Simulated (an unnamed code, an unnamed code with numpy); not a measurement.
# SrGaSnH: doping and the phonons, part 3 of 3

Aim: how do added electrons or holes change the phonons of SrGaSnH? The cell was relaxed beforehand at this level; its volume lies 9.6 % under that of the starting entry.

unnamed code; DFT LDA, scalar-relativistic, plane waves, PAW.

So far. Step 9 (Ground state, charge 0 e/cell): At this level the gap is 0.48 eV on the k-mesh of the self-consistent run, which can miss the band edges. The relaxed cell has a = 4.373, c = 4.934 Å (conventional setting).

## Step 14: Phonons, charge 0.24 e/cell

File input.yaml:

```yaml
crystal:
  lattice:
    - [4.3728926421, 0.0, 0.0]
    - [-2.1864463211, 3.7870361161, 0.0]
    - [0.0, 0.0, 4.9338351924]
  atoms:
    - { symbol: Sr, position: [0.0, 0.0, -0.0020545501] }
    - { symbol: Ga, position: [0.6666666667, 0.3333333333, 0.5975381864] }
    - { symbol: Sn, position: [0.3333333333, 0.6666666667, 0.4483448457] }
    - { symbol: H, position: [0.6666666667, 0.3333333333, 0.945471518] }
total_charge: 0.24
kpoints:
  mp_grid: { grid: [9, 9, 8] }
hamiltonian:
  xc: lda
scf:
  occupations: { method: fermi_dirac, width: 0.1 }
  n_extra_bands: 10
output:
  eigenvalues: true
phonons:
  method: dfpt
```

Started as:

```bash
$ dft run input.yaml --threads 4 --pin off --max-ram 8192MiB --backend cpu --events-out ev --progress --plain --runs-dir out
```

Numbers of over 12 decimals in the logs are rounded to 6 here.

What it wrote:

```text
[...]
Crystal: 4 atoms, lattice volume = 81.706 Å³
Basis set: ecut = 420 eV, 1583 PW (Γ), exchange–correlation on 60×60×72 points (8 copies of the dense FFT grid, shifted against one another)
Bands: 29, of which v1, the nominal top of the filled ones, is band 19 counted from 1 (18 counted from 0)
Symmetry: 6 space group operations
k-points: 185 of 648 (irreducible under 2 space group operations, time reversal used)
[...]
k-point 1: bands = [... 15 lower, 4.1392, 7.6412, 8.5744, 8.5744, 10.1598, 11.8830, 11.8830, 12.8130, ... 6 higher]
  k-point 2: bands = [... 15 lower, 3.5052, 8.1662, 8.7821, 8.7821, 10.3507, 11.2833, 11.2833, 12.5344, ... 6 higher]
  k-point 184: bands = [... 15 lower, 2.9947, 4.9493, 6.7056, 7.5927, 11.6472, 12.0772, 12.9585, 13.5233, ... 6 higher]
[...]
ASR residual: 2.492e-5 → 0.000e0 eV/Å²; symmetrization residual: 1.627e-5 eV/Å²
  ASR residual per site (eV/Å²): 1.02e-5 8.29e-6 2.49e-5 1.15e-5
[...]
[key lines of the parts left out:]
SCF converged after 14 iterations
Free energy (F): -13050.695734 eV
Fermi energy:    8.581405 eV
```

The job ended after 87 s (4 threads of Arm Neoverse V2, shared host; peak memory 1.5 GiB; 5.5 min of CPU time).

## Step 15: Ground state, charge 0.6 e/cell

input.yaml, as its differences from that of step 14:

```diff
@@ -10,3 +10,3 @@
     - { symbol: H, position: [0.6666666667, 0.3333333333, 0.945471518] }
-total_charge: 0.24
+total_charge: 0.6
 kpoints:
@@ -19,4 +19,5 @@
 output:
+  forces: true
+  stress: true
   eigenvalues: true
-phonons:
-  method: dfpt
+  populations: true
```

What it wrote:

```text
[...]
Crystal: 4 atoms, lattice volume = 81.706 Å³
Basis set: ecut = 420 eV, 1583 PW (Γ)
Bands: 29, of which v1, the nominal top of the filled ones, is band 19 counted from 1 (18 counted from 0)
Symmetry: 6 space group operations
[...]
k-points: 81 of 648 (time reversal used)
[...]
k-point 2: bands = [... 15 lower, 3.5453, 8.1946, 8.8154, 8.8154, 10.3832, 11.3601, 11.3601, 12.6238, ... 6 higher]
  k-point 80: bands = [... 15 lower, 1.9373, 4.9370, 6.2252, 7.6672, 11.1296, 13.1749, 13.1934, 13.8777, ... 6 higher]
--- Löwdin populations: 4 sites ---
  site symbol       q [e]
     0     Sr      8.2292
     1     Ga     13.5261
     2     Sn     14.2447
     3      H      1.1830
  spilling = 0.005800 (of n_electrons = 37.400000)
[key lines of the parts left out:]
SCF converged after 10 iterations
Free energy (F): -13053.736594 eV
Fermi energy:    8.346066 eV
P = ⅓ Tr σ = 5.2518 GPa (52.518 kbar)
```

Run time: 6.5 s. Hardware: 4 threads; peak memory 0.46 GiB; 25 s of CPU time.

## Step 16: Phonons, charge 0.6 e/cell

input.yaml, as its differences from that of step 15:

```diff
@@ -19,5 +19,4 @@
 output:
-  forces: true
-  stress: true
   eigenvalues: true
-  populations: true
+phonons:
+  method: dfpt
```

What it wrote:

```text
[...]
Crystal: 4 atoms, lattice volume = 81.706 Å³
Basis set: ecut = 420 eV, 1583 PW (Γ), exchange–correlation on 60×60×72 points (8 copies of the dense FFT grid, shifted against one another)
Bands: 29, of which v1, the nominal top of the filled ones, is band 19 counted from 1 (18 counted from 0)
Symmetry: 6 space group operations
k-points: 185 of 648 (irreducible under 2 space group operations, time reversal used)
[...]
k-point 1: bands = [... 15 lower, 4.1727, 7.6749, 8.6117, 8.6117, 10.2036, 11.9575, 11.9575, 12.9239, ... 6 higher]
  k-point 2: bands = [... 15 lower, 3.5453, 8.1945, 8.8154, 8.8154, 10.3832, 11.3602, 11.3602, 12.6238, ... 6 higher]
  k-point 184: bands = [... 15 lower, 3.0137, 5.0043, 6.7579, 7.6353, 11.7199, 12.1681, 13.0668, 13.5894, ... 6 higher]
[...]
ASR residual: 7.052e-5 → 0.000e0 eV/Å²; symmetrization residual: 1.080e-5 eV/Å²
  ASR residual per site (eV/Å²): 5.81e-5 3.84e-6 7.05e-5 1.90e-6
[...]
[key lines of the parts left out:]
SCF converged after 14 iterations
Free energy (F): -13053.736595 eV
Fermi energy:    8.346048 eV
```

Wall time 88 s (4 threads); peak memory 1.5 GiB; 5.6 min of CPU time.

## Step 17: The series

This step: DFT LDA, scalar-relativistic, plane waves, PAW (unnamed code with numpy post-processing).

At the cell of the ground state; adiabatic phonons, no LO-TO term. Series, by row:

```csv
cell charge x on a uniform background (positive: holes) (e/cell),carriers (cm^-3),pressure change (GPa),gap between the band sets (eV),Fermi level - valence top (eV),largest force component (eV/Å),highest Γ mode (cm⁻¹),lowest optical Γ mode (cm⁻¹),lowest mode off Γ (cm⁻¹)
-0.6,7.34e21,-3.58,0.4217,1.168,0.4047,1158,100.7,-
-0.24,2.94e21,-1.449,0.4429,0.8772,0.1966,1189,108.5,-
-0.08,9.79e20,-0.486,0.4622,0.5878,0.0716,1201,111.2,-
0,0,0.003,0.4768,-,0.0017,1223,112.2,-
0.08,9.79e20,0.644,0.495,-0.4102,0.0252,1224,113.5,-
0.24,2.94e21,2.004,0.5275,-0.6393,0.0536,1214,114.3,-
0.6,7.34e21,5.25,0.5925,-0.8927,0.1376,1189,114,-
```

Frequency against cell charge x on a uniform background (positive: holes):

```csv
cell charge x on a uniform background (positive: holes) (e/cell),highest Γ mode (cm⁻¹),lowest optical Γ mode (cm⁻¹)
-0.600,1158,101
-0.240,1189,108
-0.080,1201,111
0.000,1223,112
0.080,1224,114
0.240,1214,114
0.600,1189,114
```

## Step 18: What came out

- cell charge x on a uniform background (positive: holes) (e/cell), first and last: -0.6 and 0.6
- pressure change (GPa), first and last: -3.58 and 5.25
- gap between the band sets (eV), first and last: 0.4217 and 0.5925
- Fermi level - valence top (eV), first and last: 1.168 and -0.8927
- largest force component (eV/Å), first and last: 0.4047 and 0.1376
- highest Γ mode (cm⁻¹), first and last: 1158 and 1189
- lowest optical Γ mode (cm⁻¹), first and last: 100.7 and 114

**Reading.** With electrons at 7.3e21 cm⁻³ the highest zone-centre frequency falls by 5.3 %. With holes at 7.3e21 cm⁻³ the highest zone-centre frequency falls by 2.8 %. The highest zone-centre frequency goes from 1223 to 1189 cm⁻¹ at the last point. Frequencies are ranked by size, not followed by pattern, so where modes cross a single mode can soften far more than these figures show. In the members of the series only the zone centre was solved for the phonons. The ions stay at the places of the neutral crystal. The added charge is neutralised by a uniform background, so no dopant atoms are present, and the pressure of such a cell depends on that convention. Spin–orbit coupling is left out, which can shift and split bands of the heavier elements.

[Launcher and loader lines and one remark on files are left out of these logs.]

[Logs are printed without paths, hosts, clocks, repeated set-up lines and the standing remarks that a program may print on its own settings, such as how far it seeks lower states.]

[Hosts, paths, dates, database ids (printed as entryN), source tags and the programs' standing remarks are cut or masked in the printed files.]
